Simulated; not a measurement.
System: EuSi3Rh, space group I4mm.

The structure is tetragonal, space group I4mm (No. 107). The conventional cell has a = 4.211 Å, b = 4.211 Å, c = 9.885 Å, α = 90.00°, β = 90.00°, γ = 90.00°. Nearest to Eu lie 12 Si at 3.10 to 3.33 Å and 5 Rh at 3.34 to 3.44 Å. Si has 1 Rh at 2.38 Å and 4 Si at 2.58 Å and 4 Eu at 3.10 Å nearest. Nearest to Si lie 2 Rh at 2.36 Å and 6 Si at 2.58 to 2.98 Å and 4 Eu at 3.17 to 3.33 Å. Rh has 5 Si at 2.36 to 2.38 Å and 5 Eu at 3.34 to 3.44 Å nearest. Farther neighbours are not listed.

```cif
data_structure
_symmetry_space_group_name_H-M 'P 1'
_symmetry_Int_Tables_number 1
_cell_length_a 5.7701
_cell_length_b 5.7701
_cell_length_c 5.7701
_cell_angle_alpha 137.199
_cell_angle_beta 137.199
_cell_angle_gamma 62.132
_cell_volume 87.64
loop_
_atom_site_label
_atom_site_type_symbol
_atom_site_fract_x
_atom_site_fract_y
_atom_site_fract_z
_atom_site_occupancy
Eu1 Eu 0.00260 0.00260 0.00000 1
Si2 Si 0.41406 0.41406 0.00000 1
Si3 Si 0.26335 0.76335 0.50000 1
Si4 Si 0.76335 0.26335 0.50000 1
Rh5 Rh 0.65464 0.65464 0.00000 1
```

Computed with an electronic-structure code: LDA with U = 6 eV on Eu f; plane-wave spin-polarised DFT, collinear, default PAW files, self-consistent single point. Settings: cutoff 420 eV, 14×14×14 k-mesh, Fermi-Dirac occupations, smearing width 0.1 eV, search for lower states off, initial order ferro +, supercell matrix ([1, 0, 0], [0, 1, 0], [0, 0, 1]), start orbitals atoms, PAW set soft 2, starting moments 7 0 0 0 0 μB. The run is spin-polarised. Functional: LDA with U = 6 eV on Eu f. The cell is a computed entry of a database, at its computed volume; whether it is the phase that this substance takes at low temperature was not checked, so the results belong to this structure alone. The program's own search for lower states was off in the run that this rests on. The 4f shell is half filled, so it carries no orbital moment to first order.

**Question.** What does the calculation give for the site moment?

By Hund's rule a half-filled 4f shell holds seven parallel spins, so Eu carries about 7 μB. The site moments add up to 6.78 μB, near the cell's 6.94 μB; the rest lies between the atoms. Symmetry leaves 4 kinds of site among the 5 atoms, and equivalent atoms carry values of equal size. Of the site moment by atom, the largest in size is 6.83 μB, on Eu1.

Site moment by atom:

```csv
atom,site moment (μB)
Eu1,6.83
Si2,-0.01
Si3,-0.01
Si4,-0.01
Rh5,-0.02
```

Cost of the run (SCF, LDA+U, spin-polarised, EuSi3Rh, 5 atoms, k-mesh 14×14×14, cutoff 420 eV): 56 s of wall time on 4 threads of Arm Neoverse V2, shared host.

[Logs and program files are shortened in this print: banners, set-up blocks, solver, clock and traceback lines can be left out without a mark of their own.]

[Logs are printed without paths, hosts, clocks, repeated set-up lines and the standing remarks that a program may print on its own settings, such as how far it seeks lower states.]

[Hosts, paths, dates, database ids (printed as entryN), source tags and the programs' standing remarks are cut or masked in the printed files.]

[Where a cell is said to come from a database of computed structures, the database is the Materials Project.]
